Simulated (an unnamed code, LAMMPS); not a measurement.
# A frame of liquid (Cs,Li,Na)Cl from 1300 K, run at 600 K (98 atoms) in motion

How do the atoms of a frame of liquid (Cs,Li,Na)Cl from 1300 K, run at 600 K (98 atoms) move, and what local order do they keep?

Main program and level: unnamed code; Kohn-Sham DFT, PBEsol, PAW (set soft_2), plane waves.

## (1) The starting structure

The cell holds 98 atoms: 15 Cs, 21 Li, 13 Na and 49 Cl. Cell: a = 15.265 Å, b = 15.265 Å, c = 15.265 Å, α = 90.0°, β = 90.0°, γ = 90.0°. 98 atoms (15 Cs, 21 Li, 13 Na, 49 Cl) placed at random at 1.95 g/cm³, melted at 1800 K for 10 ps at fixed volume with the Lennard-Jones and Coulomb ion parameters for SPC/E (Joung and Cheatham, J. Phys. Chem. B 112, 9020 (2008)), full charges. Snapshot at the end of a hold of 20 ps at 1300 K and fixed volume.

What the set-up can't give: The network of bonds at the start is that of the classical potential that made the cell, and needn't be the one that DFT or experiment would give. The cell was made at 1300 K but the dynamics is set to 600 K: the trajectory isn't one at 1300 K. The ion parameters were fitted for water, not for melts, so the starting structure of this cell may lie well off the real melt's. Sampling is at Γ alone, for a cell whose shortest periodic width is 15 Å. No spin–orbit coupling is included, so levels derived from the heavy atoms are approximate.

## (2) Making the structure

A classical potential supplies the starting structure, since it reaches far longer times than DFT.

This step: classical MD, Lennard-Jones and Coulomb ion parameters for SPC/E (Joung and Cheatham, J. Phys. Chem. B 112, 9020 (2008)), full charges (LAMMPS 22 Jul 2025 - Update 4).

File in.lmp:

```
# melt-quench of Cs15Li21Na13Cl49
units metal
atom_style charge
boundary p p p
region box block 0 15.2653 0 15.2653 0 15.2653
create_box 4 box
mass 1 132.9055   # Cs
mass 2 6.9400   # Li
mass 3 22.9898   # Na
mass 4 35.4500   # Cl
create_atoms 1 random 15 343008 NULL overlap 2.2 maxtry 2000
create_atoms 2 random 21 343015 NULL overlap 2.2 maxtry 2000
create_atoms 3 random 13 343022 NULL overlap 2.2 maxtry 2000
create_atoms 4 random 49 343029 NULL overlap 2.2 maxtry 2000
pair_style lj/cut/coul/long 9.0
pair_modify mix arithmetic tail yes
pair_coeff 1 1 0.003897 3.6010   # Cs
pair_coeff 2 2 0.014602 1.4094   # Li
pair_coeff 3 3 0.015292 2.1595   # Na
pair_coeff 4 4 0.000554 4.8305   # Cl
set type 1 charge 1
set type 2 charge 1
set type 3 charge 1
set type 4 charge -1
kspace_style pppm 1.0e-4
neigh_modify delay 0 every 1 check yes
thermo_style custom step time temp pe press density
thermo_modify norm yes
timestep 0.002
thermo 100
min_style cg
minimize 1e-4 1e-4 200 2000
reset_timestep 0
velocity all create 1800 343009 mom yes dist gaussian
# [... 14 lines left out ...]
compute msd all msd com yes
thermo 2500
fix md all nvt temp 1300 1300 0.2
run 10000 post no
print "== T1300: mean square displacement over the hold $(c_msd[4]:%.2f) A^2"
unfix md
uncompute msd
write_dump all custom T1300.dump id type xs ys zs modify sort id
```

The run is started by

```
$ lmp -in in.lmp -log none -nocite
```

Numbers of over 12 decimals in the logs are rounded to 6 here.

Log:

```text
LAMMPS (22 Jul 2025 - Update 4)
Created orthogonal box = (0 0 0) to (15.2653 15.2653 15.2653)
Created 15 atoms
Created 21 atoms
Created 13 atoms
Created 49 atoms
PPPM initialization ...
  G vector (1/distance) = 0.3052827
  grid = 10 10 10
  estimated relative force accuracy = 8.23063e-05
   Step          Time           Temp          PotEng         Press         Density
         0   0              0              0.25037137     353471.46      1.9490118
        95   0.19           0             -3.9368861     -4701.3761      1.9490118
Minimization stats:
  Stopping criterion = energy tolerance
  Energy initial, next-to-last, final =
      0.25037136734767  -3.93652337451513  -3.93688614484597
  Force two-norm initial, final = 313.44586 0.67253426
  Iterations, force evaluations = 95 111
   Step          Time           Temp          PotEng         Press         Density
         0   0              1800          -3.9368861      2075.2254      1.9490118
       500   1              1578.459      -3.7589339      2524.7771      1.9490118
      1000   2              1588.5817     -3.7374322      5248.659       1.9490118
   Step          Time           Temp          PotEng         Press         Density
      1000   2              1588.5817     -3.7374322      5248.659       1.9490118
      1666   3.332          1533.9345     -3.6728367      3771.4864      1.9490118
      2499   4.998          1706.4687     -3.7185193      12985.098      1.9490118
      3332   6.664          1639.818      -3.6639926      7248.9731      1.9490118
      4165   8.33           1867.0693     -3.6533421      12985.734      1.9490118
      4998   9.996          1620.1022     -3.6964674      6091.7291      1.9490118
      5831   11.662         1655.522      -3.6796156      9898.0066      1.9490118
[... 1 line left out ...]
   Step          Time           Temp          PotEng         Press         Density
[... 5 lines left out ...]
   Step          Time           Temp          PotEng         Press         Density
[... 2 lines left out ...]
     12500   25             1238.698      -3.7476783      1595.3884      1.9490118
     15000   30             1338.5119     -3.7345467      8088.5858      1.9490118
     17500   35             1314.2645     -3.7432404      4256.5811      1.9490118
     18500   37             1175.456      -3.7617546      2755.4538      1.9490118
== T1300: mean square displacement over the hold 76.28 A^2
```

## (3) Dynamics at 600 K

A Nosé–Hoover thermostat steers the temperature while disturbing the dynamics little. The time step is 1.0 fs.

File input.yaml:

```yaml
crystal:
  lattice:
    - [15.2653, 0.0, 0.0]
    - [0.0, 15.2653, 0.0]
    - [0.0, 0.0, 15.2653]
  atoms:
    - { symbol: Cs, position: [0.70122, 0.40354, 0.92467] }
    - { symbol: Cs, position: [0.33844, 0.49406, 0.37712] }
    - { symbol: Cs, position: [0.56836, 0.63196, 0.53415] }
    - { symbol: Cs, position: [0.44002, 0.17007, 0.07065] }
    - { symbol: Cs, position: [0.13114, 0.97044, 0.44402] }
    - { symbol: Cs, position: [0.54202, 0.5822, 0.83017] }
    - { symbol: Cs, position: [0.27207, 0.22987, 0.31169] }
    - { symbol: Cs, position: [0.14419, 0.53316, 0.8428] }
    - { symbol: Cs, position: [0.67086, 0.0146, 0.27853] }
    - { symbol: Cs, position: [0.62449, 0.31457, 0.34544] }
    - { symbol: Cs, position: [0.48214, 0.8493, 0.06842] }
    - { symbol: Cs, position: [0.0997, 0.80722, 0.67832] }
    - { symbol: Cs, position: [0.79396, 0.12802, 0.1069] }
    - { symbol: Cs, position: [0.07859, 0.20998, 0.68798] }
    - { symbol: Cs, position: [0.33657, 0.45974, 0.02645] }
    - { symbol: Li, position: [0.90039, 0.95884, 0.86564] }
    - { symbol: Li, position: [0.04261, 0.08923, 0.23518] }
    - { symbol: Li, position: [0.32624, 0.18571, 0.58559] }
    - { symbol: Li, position: [0.83083, 0.64935, 0.78102] }
    - { symbol: Li, position: [0.30623, 0.08594, 0.78569] }
    - { symbol: Li, position: [0.09006, 0.64552, 0.39194] }
    - { symbol: Li, position: [0.81212, 0.56269, 0.07119] }
    - { symbol: Li, position: [0.13898, 0.07543, 0.00128] }
    - { symbol: Li, position: [0.54086, 0.11488, 0.51193] }
    - { symbol: Li, position: [0.38392, 0.99054, 0.27012] }
    - { symbol: Li, position: [0.89597, 0.88736, 0.16181] }
    - { symbol: Li, position: [0.36521, 0.77983, 0.75536] }
    - { symbol: Li, position: [0.66814, 0.93205, 0.81868] }
    - { symbol: Li, position: [0.81392, 0.03336, 0.60818] }
    - { symbol: Li, position: [0.17475, 0.90471, 0.16687] }
    - { symbol: Li, position: [0.8233, 0.55534, 0.26938] }
    - { symbol: Li, position: [0.92091, 0.94033, 0.41398] }
    - { symbol: Li, position: [0.47844, 0.34878, 0.74684] }
    - { symbol: Li, position: [0.93921, 0.31754, 0.254] }
    - { symbol: Li, position: [0.91194, 0.5502, 0.58852] }
    - { symbol: Li, position: [0.0643, 0.47234, 0.0875] }
    - { symbol: Na, position: [0.58492, 0.15445, 0.74446] }
    - { symbol: Na, position: [0.28922, 0.6865, 0.15475] }
    - { symbol: Na, position: [0.2851, 0.60646, 0.63036] }
    - { symbol: Na, position: [0.44148, 0.90237, 0.61898] }
    - { symbol: Na, position: [0.11388, 0.85348, 0.93315] }
    - { symbol: Na, position: [0.09748, 0.39438, 0.42858] }
    - { symbol: Na, position: [0.77286, 0.39359, 0.58896] }
    - { symbol: Na, position: [0.82595, 0.71424, 0.52953] }
    - { symbol: Na, position: [0.86675, 0.2092, 0.47015] }
    - { symbol: Na, position: [0.35082, 0.76241, 0.39113] }
    - { symbol: Na, position: [0.58996, 0.61771, 0.21259] }
    - { symbol: Na, position: [0.99529, 0.23605, 0.92737] }
    - { symbol: Na, position: [0.76132, 0.76747, 0.01814] }
    - { symbol: Cl, position: [0.14428, 0.41547, 0.22085] }
    - { symbol: Cl, position: [0.64948, 0.4991, 0.09325] }
    - { symbol: Cl, position: [0.37249, 0.82088, 0.22909] }
    - { symbol: Cl, position: [0.94107, 0.56952, 0.42688] }
    - { symbol: Cl, position: [0.90688, 0.4559, 0.17554] }
    - { symbol: Cl, position: [0.8535, 0.55407, 0.92415] }
    - { symbol: Cl, position: [0.50683, 0.74202, 0.70256] }
    - { symbol: Cl, position: [0.42349, 0.21311, 0.44768] }
    - { symbol: Cl, position: [0.85612, 0.03363, 0.29737] }
    - { symbol: Cl, position: [0.706, 0.51544, 0.37334] }
    - { symbol: Cl, position: [0.61923, 0.33191, 0.66746] }
    - { symbol: Cl, position: [0.23111, 0.65152, 0.33327] }
    - { symbol: Cl, position: [0.48736, 0.98028, 0.46937] }
    - { symbol: Cl, position: [0.00186, 0.11596, 0.07407] }
    - { symbol: Cl, position: [0.31117, 0.77246, 0.6022] }
    - { symbol: Cl, position: [0.79792, 0.01272, 0.76927] }
    - { symbol: Cl, position: [0.03398, 0.91453, 0.22805] }
    - { symbol: Cl, position: [0.52177, 0.99293, 0.79672] }
    - { symbol: Cl, position: [0.24062, 0.70726, 0.81434] }
    - { symbol: Cl, position: [0.22817, 0.16796, 0.90789] }
    - { symbol: Cl, position: [0.47973, 0.63756, 0.35741] }
    - { symbol: Cl, position: [0.26791, 0.04266, 0.62324] }
    - { symbol: Cl, position: [0.39195, 0.49537, 0.7518] }
    - { symbol: Cl, position: [0.3865, 0.20806, 0.72303] }
    - { symbol: Cl, position: [0.40525, 0.3656, 0.21682] }
    - { symbol: Cl, position: [0.50397, 0.02394, 0.17745] }
    - { symbol: Cl, position: [0.17608, 0.60046, 0.02659] }
    - { symbol: Cl, position: [0.76985, 0.67931, 0.17436] }
    - { symbol: Cl, position: [0.03222, 0.78646, 0.47494] }
    [... 14 atom lines left out ...]
    - { symbol: Cl, position: [0.91451, 0.86094, 0.996] }
    - { symbol: Cl, position: [0.21168, 0.29954, 0.53728] }
    - { symbol: Cl, position: [0.74024, 0.76188, 0.84097] }
    - { symbol: Cl, position: [0.0601, 0.22698, 0.28232] }
    - { symbol: Cl, position: [0.78264, 0.90035, 0.48309] }
    - { symbol: Cl, position: [0.96542, 0.06408, 0.54381] }
kpoints:
  mp_grid: { grid: [1, 1, 1] }
hamiltonian:
  xc: pbesol
scf:
  occupations: { method: fixed }
output:
  forces: true
md:
  timestep: 1.0
  n_steps: 59
  ensemble: nvt_nose_hoover
  temperature: 600
  initial_velocities: maxwell_boltzmann
  seed: 8478
```

The run is started by

```
$ dft run input.yaml --threads 4 --pin off --max-ram 8192MiB --backend cpu --events-out ev --progress --plain --runs-dir out
```

Log:

```text
Warning: md: disabling space-group detection — thermal motion breaks the input geometry's symmetry, so no spatial operation reduces the k-mesh or symmetrises the density; time reversal is kept, so that k and −k are solved as one point where they differ and the mesh holds both, and exact exchange and, on two spinor components, a DFT+U term hold to it where the run has them: [...]
Engine: dft, aarch64-unknown-linux-gnu
Pseudopotentials: kind: paw
Pseudopotential: Cs, paw, valence charge 9, recommended cutoff 420 eV (normal), Cs.paw
Pseudopotential: Li, paw, valence charge 3, recommended cutoff 420 eV (normal), Li.paw
Pseudopotential: Na, paw, valence charge 9, recommended cutoff 420 eV (normal), Na.paw
Pseudopotential: Cl, paw, valence charge 7, recommended cutoff 420 eV (normal), Cl.paw
[... 3 lines on functional and potentials left out ...]
Crystal: 98 atoms, lattice volume = 3557.263 Å³
Basis set: ecut = 420 eV, 69599 PW (Γ), exchange–correlation on 216×216×216 points (8 copies of the dense FFT grid, shifted against one another)
Bands: 427, of which v1, the nominal top of the filled ones, is band 329 counted from 1 (328 counted from 0)
Symmetry: 1 space group operations
k-points: 1
[... 12 lines on functional and potentials left out ...]
Initial density: superposition of atomic densities (neutral atoms: chi_scale 0, normalization atom), corrected by the library's trained network
Initial wavefunctions: pseudopotential atomic-orbital guess
Functional: x = pbesol(κ = 0.804, μ = 0.123457), c = pbesol(β = 0.046)
SCF iter   1: F=—  HF=-159375.348315 eV  |F-HF|=—  |Δ(HF+E_count)|=         —  Δρ=2.39e-3  dr2=3.32e-1  ethr=1.77e-3  ⟨swp⟩=6.0  Hψ=1210  notcnv=0  defer=95
preconditioner: auto → Resta (q_TF=auto, 2.059 Å⁻¹)  ε∞=2.6  [insulator: Δε(μ)=2.715 eV  Ē_g=10.978 eV  n_scr=514 (ndim 8)  ℏωp=13.7 eV  f_vac=0.232  ε∞_Penn≈2.6]
SCF iter   2: F=—  HF=-159375.261808 eV  |F-HF|=—  |Δ(HF+E_count)|=   8.65e-2  Δρ=8.24e-4  dr2=4.21e-2  ethr=5.05e-5  ⟨swp⟩=3.0  Hψ=683  notcnv=0  defer=96
SCF iter   3: F=—  HF=-159375.258836 eV  |F-HF|=—  |Δ(HF+E_count)|=   2.97e-3  Δρ=2.80e-4  dr2=5.61e-3  ethr=6.40e-6  ⟨swp⟩=3.0  Hψ=655  notcnv=0  defer=96
SCF iter   4: F=—  HF=-159375.260651 eV  |F-HF|=—  |Δ(HF+E_count)|=   1.81e-3  Δρ=7.05e-5  dr2=4.21e-4  ethr=8.53e-7  ⟨swp⟩=3.0  Hψ=505  notcnv=0  defer=96
SCF iter   5: F=—  HF=-159375.260950 eV  |F-HF|=—  |Δ(HF+E_count)|=   2.99e-4  Δρ=2.58e-5  dr2=4.15e-5  ethr=6.40e-8  ⟨swp⟩=2.0  Hψ=666  notcnv=0  defer=96
SCF iter   6: F=—  HF=-159375.263650 eV  |F-HF|=—  |Δ(HF+E_count)|=   2.70e-3  Δρ=7.02e-6  dr2=3.64e-6  ethr=6.31e-9  ⟨swp⟩=2.0  Hψ=756  notcnv=0  defer=96
SCF iter   7: F=—  HF=-159375.263656 eV  |F-HF|=—  |Δ(HF+E_count)|=   5.95e-6  Δρ=2.32e-6  dr2=3.43e-7  ethr=5.53e-10  ⟨swp⟩=2.0  Hψ=653  notcnv=0  defer=96
SCF iter   8: F=-159375.263656 eV  HF=-159375.263656 eV  |F-HF|=3.50e-8  |Δ(HF+E_count)|=   5.54e-7  Δρ=8.72e-7  dr2=4.53e-8  ethr=1.49e-11  ⟨swp⟩=4.0  Hψ=1330  notcnv=0
SCF 1 converged in 8 iterations: F = -159375.263656 eV  dr2 = 4.53e-8
[... from here on, the SCF cycles and remarks between the steps are left out, and one step in 2 is shown ...]
md step     0: t =     0.00 fs  T =   600.0 K  F+E_penalty+E_count = -159375.26365614 eV  E_kin = 7.522932 eV  conserved = -159367.74072420 eV  (8 SCF iters)
md step     1: t =     1.00 fs  T =   598.2 K  F+E_penalty+E_count = -159375.24080233 eV  E_kin = 7.500109 eV  conserved = -159367.74069382 eV  (6 SCF iters)
md step     3: t =     3.00 fs  T =   595.1 K  F+E_penalty+E_count = -159375.20258384 eV  E_kin = 7.461960 eV  conserved = -159367.74064260 eV  (6 SCF iters)
md step     5: t =     5.00 fs  T =   593.1 K  F+E_penalty+E_count = -159375.17703967 eV  E_kin = 7.436521 eV  conserved = -159367.74060418 eV  (2 SCF iters)
md step     7: t =     7.00 fs  T =   592.3 K  F+E_penalty+E_count = -159375.16659335 eV  E_kin = 7.426225 eV  conserved = -159367.74058620 eV  (2 SCF iters)
md step     9: t =     9.00 fs  T =   592.8 K  F+E_penalty+E_count = -159375.17220352 eV  E_kin = 7.432032 eV  conserved = -159367.74059772 eV  (3 SCF iters)
md step    11: t =    11.00 fs  T =   594.4 K  F+E_penalty+E_count = -159375.19288701 eV  E_kin = 7.452935 eV  conserved = -159367.74065886 eV  (3 SCF iters)
md step    13: t =    13.00 fs  T =   597.0 K  F+E_penalty+E_count = -159375.22561596 eV  E_kin = 7.485921 eV  conserved = -159367.74073795 eV  (3 SCF iters)
md step    15: t =    15.00 fs  T =   600.3 K  F+E_penalty+E_count = -159375.26574708 eV  E_kin = 7.526330 eV  conserved = -159367.74082841 eV  (3 SCF iters)
md step    17: t =    17.00 fs  T =   603.7 K  F+E_penalty+E_count = -159375.30798497 eV  E_kin = 7.568836 eV  conserved = -159367.74092830 eV  (2 SCF iters)
md step    19: t =    19.00 fs  T =   606.9 K  F+E_penalty+E_count = -159375.34771636 eV  E_kin = 7.608839 eV  conserved = -159367.74099146 eV  (2 SCF iters)
md step    21: t =    21.00 fs  T =   609.6 K  F+E_penalty+E_count = -159375.38240463 eV  E_kin = 7.643786 eV  conserved = -159367.74100086 eV  (3 SCF iters)
md step    23: t =    23.00 fs  T =   612.1 K  F+E_penalty+E_count = -159375.41261834 eV  E_kin = 7.674230 eV  conserved = -159367.74094277 eV  (2 SCF iters)
md step    25: t =    25.00 fs  T =   614.4 K  F+E_penalty+E_count = -159375.44221783 eV  E_kin = 7.703980 eV  conserved = -159367.74084185 eV  (2 SCF iters)
[...]
md step    51: t =    51.00 fs  T =   706.7 K  F+E_penalty+E_count = -159376.63799726 eV  E_kin = 8.860435 eV  conserved = -159367.74108187 eV  (3 SCF iters)
md step    53: t =    53.00 fs  T =   711.5 K  F+E_penalty+E_count = -159376.70869416 eV  E_kin = 8.921431 eV  conserved = -159367.74101489 eV  (2 SCF iters)
md step    55: t =    55.00 fs  T =   715.8 K  F+E_penalty+E_count = -159376.77273827 eV  E_kin = 8.974286 eV  conserved = -159367.74092379 eV  (2 SCF iters)
md step    57: t =    57.00 fs  T =   719.8 K  F+E_penalty+E_count = -159376.83565490 eV  E_kin = 9.024417 eV  conserved = -159367.74083566 eV  (2 SCF iters)
md step    59: t =    59.00 fs  T =   724.0 K  F+E_penalty+E_count = -159376.90305045 eV  E_kin = 9.077314 eV  conserved = -159367.74077507 eV  (6 SCF iters)
SCF converged after 6 iterations
Free energy (F): -159376.903050 eV
Harris-Foulkes:  -159376.903050 eV  (|F-HF|=7.00e-8)
Internal energy: -159376.903050 eV  (E = F + TS)
E sigma→0 (E₀):  -159376.903050 eV
Fermi energy:    0.009793 eV
--- Per-component energies (eV) ---
  E_band       = -7801.395983
  E_kinetic    = 12049.224299
  E_local      = -47394.110963  (includes V_loc(G=0)·N_el)
  E_nonlocal   = 2693.822735
  E_hartree    = 17290.849178
  E_xc         = -8512.687937
  E_vxc        = -8781.525957  (∫ρ·V_xc dr)
  E_paw        = -109910.379916  (= ΣΔE_a)
  E_vpaw       = -950.511317  (= ΣTr[D̂ρ^β])
  E_aug_tail   = 0.004477  (compensation charges beyond the density's cutoff)
  E_ewald      = -25600.341517
  E_core_change = 6.716593  (= ΣΔE_core)
  E_smearing   = -0.000000  (= −TS)
  E_closure    = -0.000000  (closes the sum)
  Σ components = -159376.903050   (vs F -159376.903050, Δ=0.00e0)
--- Forces (eV/Å), atoms counted from 1 ---
  atom   1  Cs     0.18098069    -0.09245172     0.08345408
  atom   2  Cs    -0.16109046     0.17347746    -0.28251535
  atom   3  Cs     0.36991869     0.01964984     0.40132147
  atom   4  Cs    -0.38655685     0.13863874    -0.13742061
  atom   5  Cs     0.01649871    -0.10230175     0.08423589
  atom   6  Cs     0.34284676    -0.03406408     0.31114272
  atom   7  Cs    -0.00415936     0.10709413     0.08604915
  atom   8  Cs    -0.32103680    -0.02191821     0.20359534
  atom   9  Cs     0.24648209    -0.09468829     0.86866011
  atom  10  Cs     0.14423001     0.35575676    -0.18367411
  atom  11  Cs     0.26426437    -0.32985425    -0.65905389
  atom  12  Cs     0.37489335     0.38467979     0.04334262
  atom  13  Cs     0.10777532    -0.06378087     0.28698268
  atom  14  Cs    -0.10419491    -0.14475356    -0.11843463
[...]
atom  97  Cl     0.34407830    -0.21876447     0.14394117
  atom  98  Cl     0.01412896    -0.28465753     0.24054243
  max |Σ_I F_I| component: 7.85e-5 eV/Å
--- MD trajectory: 59 steps, t = 0.0 → 59.0 fs ---
  final state: T = 724.0 K   F+E_penalty+E_count = -159376.90305045 eV   E_kin = 9.077314 eV
  conserved energy: peak-to-peak 5.183e-4 eV (5.289e-6 eV/atom) over 59.0 fs
```

The job ended after 17 min (4 threads of Arm Neoverse V2, shared host; peak memory 4.2 GiB).

The program notes that it switched symmetry off.

The trajectory, sampled:

```tsv
time (fs)	T (K)	potential (meV/atom)	conserved (meV/atom)
0.0	600	0.0	0.00
4.0	594	0.8	0.00
8.0	592	1.0	0.00
12.0	596	0.6	0.00
16.0	602	-0.2	0.00
20.0	608	-1.0	0.00
24.0	613	-1.7	0.00
28.0	619	-2.4	0.00
31.0	626	-3.3	0.00
35.0	640	-5.2	0.00
39.0	658	-7.5	0.00
43.0	677	-10.0	0.00
47.0	694	-12.2	0.00
51.0	707	-14.0	0.00
55.0	716	-15.4	0.00
59.0	724	-16.7	0.00
```

Mean square displacement from the first frame to the last: Cs 0.027 Å², Li 0.49 Å², Na 0.14 Å², Cl 0.15 Å².

Mean square displacement against time lag:

```tsv
time lag (fs)	Cl (Å²)	Cs (Å²)	Li (Å²)	Na (Å²)
1.0	5.0e-5	9.0e-6	2.5e-4	4.9e-5
3.0	4.5e-4	8.1e-5	0.00223	4.4e-4
4.0	8.0e-4	1.4e-4	0.00397	7.8e-4
7.0	0.00244	4.4e-4	0.0121	0.00236
9.0	0.00402	7.2e-4	0.0199	0.00388
11.0	0.00598	0.00107	0.0295	0.00576
13.0	0.00833	0.00149	0.0409	0.00799
15.0	0.0110	0.00197	0.0539	0.0106
17.0	0.0141	0.00252	0.0685	0.0135
19.0	0.0176	0.00314	0.0844	0.0167
21.0	0.0214	0.00382	0.102	0.0203
23.0	0.0255	0.00456	0.120	0.0241
26.0	0.0323	0.00579	0.149	0.0305
27.0	0.0348	0.00624	0.159	0.0327
30.0	0.0426	0.00766	0.190	0.0399
```

Over the second half of 59 fs the temperature averages 679 K, rising from about 633 to 718 K (means over the first and last quarter of that half). The conserved energy stays within 0.0053 meV/atom, peak to peak. From first frame to last Li has the largest mean square displacement, 0.49 Å² at the end; the farthest move is 1.23 Å. The run spans 0.06 ps, too short for its means to be equilibrium values.

(Continued in part 2 of 2.)

[Logs are printed without paths, hosts, clocks, repeated set-up lines and the standing remarks that a program may print on its own settings, such as how far it seeks lower states.]

[Hosts, paths, dates, database ids (printed as entryN), source tags and the programs' standing remarks are cut or masked in the printed files.]
